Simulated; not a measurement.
# CaC2 (C2/m): the host for defect calculations, part 2 of 2

Aim: the runs on the perfect crystal CaC2 (C2/m) that a defect calculation needs first.

Plane-wave PAW DFT, PBEsol; single point of the host's primitive cell on a dense mesh (the session's first sound run).

So far: The structure; Primitive cell on a dense mesh; Self-consistent run; Defect free supercell relaxed from its symmetric sites.

## Step 5: Defect free supercell relaxed from displaced atoms

This step: plane-wave PAW DFT, PBEsol; relaxation of the defect-free supercell from random displacements, a test of the host's stability.

pristine.rattled/input.yaml reads:

```yaml
crystal:
  lattice:
    - [-9.2057208918, 3.7776557817, 7.0250657923]
    - [4.9358959638, -3.7776557817, 7.0311903284]
    - [9.2057208918, 3.7776557817, -7.0250657923]
  atoms:
    - { symbol: Ca, position: [0.1266910306, 0.0263348048, 0.3996437742] }
    - { symbol: Ca, position: [0.1266910306, 0.5263348048, 0.8996437742] }
    - { symbol: Ca, position: [0.3766910306, 0.2763348048, 0.8996437742] }
    - { symbol: Ca, position: [0.3766910306, 0.7763348048, 0.3996437742] }
    - { symbol: Ca, position: [0.6266910306, 0.0263348048, 0.8996437742] }
    - { symbol: Ca, position: [0.6266910306, 0.5263348048, 0.3996437742] }
    - { symbol: Ca, position: [0.8766910306, 0.2763348048, 0.3996437742] }
    - { symbol: Ca, position: [0.8766910306, 0.7763348048, 0.8996437742] }
    - { symbol: Ca, position: [0.1233089694, 0.2236651952, 0.1003562258] }
    - { symbol: Ca, position: [0.1233089694, 0.7236651952, 0.6003562258] }
    - { symbol: Ca, position: [0.3733089694, 0.4736651952, 0.6003562258] }
    - { symbol: Ca, position: [0.3733089694, 0.9736651952, 0.1003562258] }
    - { symbol: Ca, position: [0.6233089694, 0.2236651952, 0.6003562258] }
    - { symbol: Ca, position: [0.6233089694, 0.7236651952, 0.1003562258] }
    - { symbol: Ca, position: [0.8733089694, 0.4736651952, 0.1003562258] }
    - { symbol: Ca, position: [0.8733089694, 0.9736651952, 0.6003562258] }
    - { symbol: C, position: [0.0326918865, 0.0728193956, 0.540127509] }
    - { symbol: C, position: [0.0326918865, 0.5728193956, 0.040127509] }
    - { symbol: C, position: [0.2826918865, 0.3228193956, 0.040127509] }
    - { symbol: C, position: [0.2826918865, 0.8228193956, 0.540127509] }
    - { symbol: C, position: [0.5326918865, 0.0728193956, 0.040127509] }
    - { symbol: C, position: [0.5326918865, 0.5728193956, 0.540127509] }
    - { symbol: C, position: [0.7826918865, 0.3228193956, 0.540127509] }
    - { symbol: C, position: [0.7826918865, 0.8228193956, 0.040127509] }
    - { symbol: C, position: [0.2173081135, 0.1771806044, 0.959872491] }
    - { symbol: C, position: [0.2173081135, 0.6771806044, 0.459872491] }
    - { symbol: C, position: [0.4673081135, 0.4271806044, 0.459872491] }
    - { symbol: C, position: [0.4673081135, 0.9271806044, 0.959872491] }
    - { symbol: C, position: [0.7173081135, 0.1771806044, 0.459872491] }
    - { symbol: C, position: [0.7173081135, 0.6771806044, 0.959872491] }
    - { symbol: C, position: [0.9673081135, 0.4271806044, 0.959872491] }
    - { symbol: C, position: [0.9673081135, 0.9271806044, 0.459872491] }
    - { symbol: C, position: [0.029491356, 0.2549288664, 0.2254375104] }
    - { symbol: C, position: [0.029491356, 0.7549288664, 0.7254375104] }
    - { symbol: C, position: [0.279491356, 0.0049288664, 0.2254375104] }
    - { symbol: C, position: [0.279491356, 0.5049288664, 0.7254375104] }
    - { symbol: C, position: [0.529491356, 0.2549288664, 0.7254375104] }
    - { symbol: C, position: [0.529491356, 0.7549288664, 0.2254375104] }
    - { symbol: C, position: [0.779491356, 0.0049288664, 0.7254375104] }
    - { symbol: C, position: [0.779491356, 0.5049288664, 0.2254375104] }
    - { symbol: C, position: [0.220508644, 0.4950711336, 0.7745624896] }
    - { symbol: C, position: [0.220508644, 0.9950711336, 0.2745624896] }
    - { symbol: C, position: [0.470508644, 0.2450711336, 0.7745624896] }
    - { symbol: C, position: [0.470508644, 0.7450711336, 0.2745624896] }
    - { symbol: C, position: [0.720508644, 0.4950711336, 0.2745624896] }
    - { symbol: C, position: [0.720508644, 0.9950711336, 0.7745624896] }
    - { symbol: C, position: [0.970508644, 0.2450711336, 0.2745624896] }
    - { symbol: C, position: [0.970508644, 0.7450711336, 0.7745624896] }
basis:
  ecutwfc: 520
  xc_grid: 2
hamiltonian:
  xc: pbesol
kpoints:
  mp_grid: { grid: [1, 1, 1] }
scf:
  occupations: { method: fermi_dirac, width: 0.01 }
  max_iter: 80
output:
  forces: true
relax:
  f_tol: 0.01
  max_steps: 120
  random_displacement: { amplitude: 0.08, seed: 57 }
checkpoint:
  write: "../pristine.rattled.run"
  compress: false
  write_wavefunctions: false
  write_every: 100000
```

Command:

```sh
$ dft run input.yaml --threads 4 --pin off --max-ram 7536MiB --backend cpu --events-out ev --progress --plain --runs-dir out
```

Numbers of over 12 decimals in the logs are rounded to 6 here.

The log of the run:

```text
[...]
Crystal: 48 atoms, lattice volume = 751.014 Å³
Basis set: ecut = 520 eV, 20237 PW (Γ), exchange–correlation on 192×144×192 points (8 copies of the dense FFT grid, shifted against one another)
Bands: 192, of which v1, the nominal top of the filled ones, is band 144 counted from 1 (143 counted from 0)
Symmetry: 1 space group operations
k-points: 1
[...]
SCF iter   1: F=—  HF=-36584.939033 eV  |F-HF|=—  |Δ(HF+E_count)|=         —  Δρ=6.60e-3  dr2=3.38e-1  ethr=1.77e-3  ⟨swp⟩=6.0  Hψ=759  notcnv=0  defer=23
[...]
SCF iter   6: F=-36584.861976 eV  HF=-36584.861976 eV  |F-HF|=1.12e-7  |Δ(HF+E_count)|=   4.49e-6  Δρ=9.32e-6  dr2=7.86e-7  ethr=8.68e-10  ⟨swp⟩=4.0  Hψ=548  notcnv=0
SCF 1 converged in 6 iterations: F = -36584.861976 eV  dr2 = 7.86e-7
[...]
relax step   1: F+E_penalty+E_count = -36584.86197599 eV  Δ(F+E_penalty+E_count) = +0.000e0 eV  max|allowed force component| = 9.533e0 eV/Å  Δτ_max = 0.0000 Å  (6 SCF iters, dr2 threshold 2.50e-6 eV, accepted)
[...]
relax step   2: F+E_penalty+E_count = -36589.46584371 eV  Δ(F+E_penalty+E_count) = -4.604e0 eV  max|allowed force component| = 1.782e0 eV/Å  Δτ_max = 0.1921 Å  (7 SCF iters, dr2 threshold 1.00e-4 eV, accepted)
relax step   3: F+E_penalty+E_count = -36590.15384408 eV  Δ(F+E_penalty+E_count) = -6.880e-1 eV  max|allowed force component| = 2.392e-2 eV/Å  Δτ_max = 0.1085 Å  (6 SCF iters, dr2 threshold 1.00e-4 eV, accepted)
relax step   4: F+E_penalty+E_count = -36590.15387208 eV  Δ(F+E_penalty+E_count) = -2.800e-5 eV  max|allowed force component| = 2.403e-2 eV/Å  Δτ_max = 0.0000 Å  (5 SCF iters, accepted)
SCF iter   1: F=—  HF=-36590.155251 eV  |F-HF|=—  |Δ(HF+E_count)|=         —  Δρ=9.38e-4  dr2=3.34e-3  ethr=1.07e-5  ⟨swp⟩=4.0  Hψ=356  notcnv=0  defer=43
[...]
SCF iter   7: F=-36590.154505 eV  HF=-36590.154505 eV  |F-HF|=2.56e-9  |Δ(HF+E_count)|=   1.87e-9  Δρ=1.59e-6  dr2=1.74e-8  ethr=3.47e-11  ⟨swp⟩=4.0  Hψ=533  notcnv=0
SCF 5 converged in 7 iterations: F = -36590.154505 eV  dr2 = 1.74e-8
relax step   5: F+E_penalty+E_count = -36590.15450511 eV  Δ(F+E_penalty+E_count) = -6.330e-4 eV  max|allowed force component| = 1.736e-3 eV/Å  Δτ_max = 0.0082 Å  (7 SCF iters, accepted)
SCF converged after 7 iterations
Free energy (F): -36590.154505 eV
[...]
Internal energy: -36590.154505 eV  (E = F + TS)
E sigma→0 (E₀):  -36590.154505 eV
Fermi energy:    5.933359 eV
[...]
--- Forces (eV/Å), atoms counted from 1 ---
  atom   1  Ca     0.00052130    -0.00046465    -0.00079225
  atom   2  Ca    -0.00022628     0.00026141    -0.00061551
  atom   3  Ca     0.00004962     0.00022302    -0.00131643
  atom   4  Ca    -0.00027260    -0.00051974    -0.00069531
  atom   5  Ca     0.00033332     0.00140153    -0.00019642
  atom   6  Ca    -0.00042696     0.00004631    -0.00137745
  atom   7  Ca     0.00006473     0.00035334    -0.00173492
  atom   8  Ca     0.00018902    -0.00064626    -0.00065797
  atom   9  Ca    -0.00065609    -0.00050855     0.00054984
  atom  10  Ca     0.00033809     0.00070152     0.00045376
  atom  11  Ca    -0.00013810    -0.00024917     0.00047560
  atom  12  Ca    -0.00033771    -0.00001179     0.00067151
  atom  13  Ca    -0.00038870    -0.00000290     0.00103608
  atom  14  Ca    -0.00034024     0.00031658     0.00075085
  atom  15  Ca    -0.00025769    -0.00007241     0.00084614
  atom  16  Ca     0.00001553    -0.00006134     0.00068359
  atom  17  C     -0.00017599     0.00061022    -0.00077797
  atom  18  C     -0.00033404     0.00051884     0.00015223
  atom  19  C     -0.00012490     0.00018871    -0.00075223
  atom  20  C     -0.00004115    -0.00037312     0.00093839
  atom  21  C     -0.00044499    -0.00016249    -0.00030219
  atom  22  C      0.00087082    -0.00048588    -0.00005646
  atom  23  C     -0.00001021     0.00033034    -0.00022916
  atom  24  C      0.00111300     0.00018725    -0.00106108
  atom  25  C      0.00068274    -0.00016029    -0.00023228
  atom  26  C     -0.00039744    -0.00008426    -0.00017976
  atom  27  C      0.00070975    -0.00039610    -0.00066248
  atom  28  C      0.00022510    -0.00045300     0.00036082
  atom  29  C     -0.00005865    -0.00045187     0.00054993
  atom  30  C     -0.00007412     0.00045734     0.00023141
  atom  31  C      0.00031741    -0.00065133     0.00076896
  atom  32  C     -0.00076837     0.00041342     0.00018738
  atom  33  C      0.00050732    -0.00001146     0.00093832
  atom  34  C      0.00046123     0.00021755    -0.00042111
  atom  35  C      0.00093595     0.00040449    -0.00032420
  atom  36  C      0.00095202    -0.00033391     0.00024046
  atom  37  C     -0.00070623     0.00099273    -0.00010256
  atom  38  C      0.00036374    -0.00059530     0.00051580
  atom  39  C     -0.00050568     0.00046500     0.00023180
  atom  40  C     -0.00018938     0.00005890     0.00030579
  atom  41  C     -0.00059720    -0.00066682     0.00029441
  atom  42  C     -0.00067617    -0.00093590     0.00092913
  atom  43  C     -0.00114735     0.00014203    -0.00013903
  atom  44  C      0.00017366     0.00046281    -0.00042638
  atom  45  C     -0.00098830     0.00061929     0.00026487
  atom  46  C      0.00111278    -0.00007497     0.00061628
  atom  47  C      0.00055401    -0.00091370    -0.00032246
  atom  48  C     -0.00023251    -0.00007949     0.00042012
  max |Σ_I F_I| component: 3.79e-5 eV/Å
--- Relaxed structure (5 steps of the walk, 5 accepted, 0 SCFs on fresh bases) ---
  F+E_penalty+E_count = -36590.15450511 eV   max|allowed force component| = 1.736e-3 eV/Å
  atoms:
    - { symbol: Ca, position: [0.128023, 0.028506, 0.401074] }
    - { symbol: Ca, position: [0.127998, 0.528555, 0.901090] }
    - { symbol: Ca, position: [0.378013, 0.278589, 0.901080] }
    - { symbol: Ca, position: [0.378016, 0.778470, 0.401105] }
    - { symbol: Ca, position: [0.627967, 0.028497, 0.901025] }
    - { symbol: Ca, position: [0.628027, 0.528592, 0.401106] }
    - { symbol: Ca, position: [0.878035, 0.278620, 0.401078] }
    - { symbol: Ca, position: [0.878057, 0.778500, 0.901122] }
    - { symbol: Ca, position: [0.124058, 0.224110, 0.100722] }
    - { symbol: Ca, position: [0.123993, 0.724202, 0.600693] }
    - { symbol: Ca, position: [0.374006, 0.474125, 0.600697] }
    - { symbol: Ca, position: [0.374042, 0.974186, 0.100725] }
    - { symbol: Ca, position: [0.624018, 0.224102, 0.600719] }
    - { symbol: Ca, position: [0.623999, 0.724192, 0.100698] }
    - { symbol: Ca, position: [0.873984, 0.474110, 0.100708] }
    - { symbol: Ca, position: [0.874042, 0.974188, 0.600717] }
    - { symbol: C, position: [0.033714, 0.074242, 0.540961] }
    - { symbol: C, position: [0.033692, 0.574097, 0.040989] }
    - { symbol: C, position: [0.283744, 0.324205, 0.040993] }
    - { symbol: C, position: [0.283699, 0.824119, 0.541006] }
    - { symbol: C, position: [0.533756, 0.074213, 0.041016] }
    - { symbol: C, position: [0.533778, 0.574117, 0.541022] }
    - { symbol: C, position: [0.783725, 0.324195, 0.540979] }
    - { symbol: C, position: [0.783737, 0.824146, 0.040961] }
    - { symbol: C, position: [0.218344, 0.178559, 0.960805] }
    - { symbol: C, position: [0.218272, 0.678476, 0.460781] }
    - { symbol: C, position: [0.468336, 0.428471, 0.460804] }
    - { symbol: C, position: [0.468320, 0.928564, 0.960811] }
    - { symbol: C, position: [0.718325, 0.178543, 0.460832] }
    - { symbol: C, position: [0.718270, 0.678492, 0.960769] }
    - { symbol: C, position: [0.968307, 0.428449, 0.960830] }
    - { symbol: C, position: [0.968282, 0.928592, 0.460777] }
    - { symbol: C, position: [0.030280, 0.255710, 0.226064] }
    - { symbol: C, position: [0.030291, 0.755888, 0.726110] }
    - { symbol: C, position: [0.280266, 0.005793, 0.226078] }
    - { symbol: C, position: [0.280271, 0.505820, 0.726094] }
    - { symbol: C, position: [0.530232, 0.255803, 0.726070] }
    - { symbol: C, position: [0.530309, 0.755856, 0.226139] }
    - { symbol: C, position: [0.780314, 0.005804, 0.726126] }
    - { symbol: C, position: [0.780271, 0.505853, 0.226118] }
    - { symbol: C, position: [0.221778, 0.496943, 0.775732] }
    - { symbol: C, position: [0.221818, 0.996777, 0.275749] }
    - { symbol: C, position: [0.471742, 0.246891, 0.775707] }
    - { symbol: C, position: [0.471718, 0.746874, 0.275668] }
    - { symbol: C, position: [0.721718, 0.496946, 0.275691] }
    - { symbol: C, position: [0.721682, 0.996751, 0.775610] }
    - { symbol: C, position: [0.971760, 0.246860, 0.275674] }
    - { symbol: C, position: [0.971774, 0.746856, 0.775711] }
```

Elapsed: 10 s, on 4 threads of Intel Xeon 6975P-C (Granite Rapids), shared host; peak memory 1.1 GiB; 37 s of CPU time.

Step by step:

```csv
step,energy less that of the first step (eV),largest force component (eV/Å)
1,0.0000,9.5334
2,-4.6039,1.7821
3,-5.2919,0.0239
4,-5.2919,0.0240
5,-5.2925,0.0017
```

The relaxation ends 110 meV an atom lower than the displaced start, with a largest force component of 0.0017 eV/Å.

## Step 6: Summary of results

| Item | Value |
| --- | --- |
| supercell relaxed in its symmetry less the displaced and relaxed one | 0.000 eV |
| energy an atom at the zone centre alone less that on the dense mesh | 0.009 eV |

What this shows: Step 5: The energy fell by 5.293 eV from the randomly displaced start; against the sites as typed, Ca7 ends farthest off, by 0.01 Å, once the mean shift is taken out. The displaced cell ends within 0.01 eV of the symmetric one relaxed in its symmetry, so no lower structure shows in this supercell. All at zero temperature.

[Logs are printed without paths, hosts, clocks, repeated set-up lines and the standing remarks that a program may print on its own settings, such as how far it seeks lower states.]

[Hosts, paths, dates, database ids (printed as entryN), source tags and the programs' standing remarks are cut or masked in the printed files.]

[Runs of the host that timed out are not shown.]

[For some hosts the program warned that the k-mesh of the response run may be too coarse for force constants and the static dielectric constant; such warnings are not always shown.]
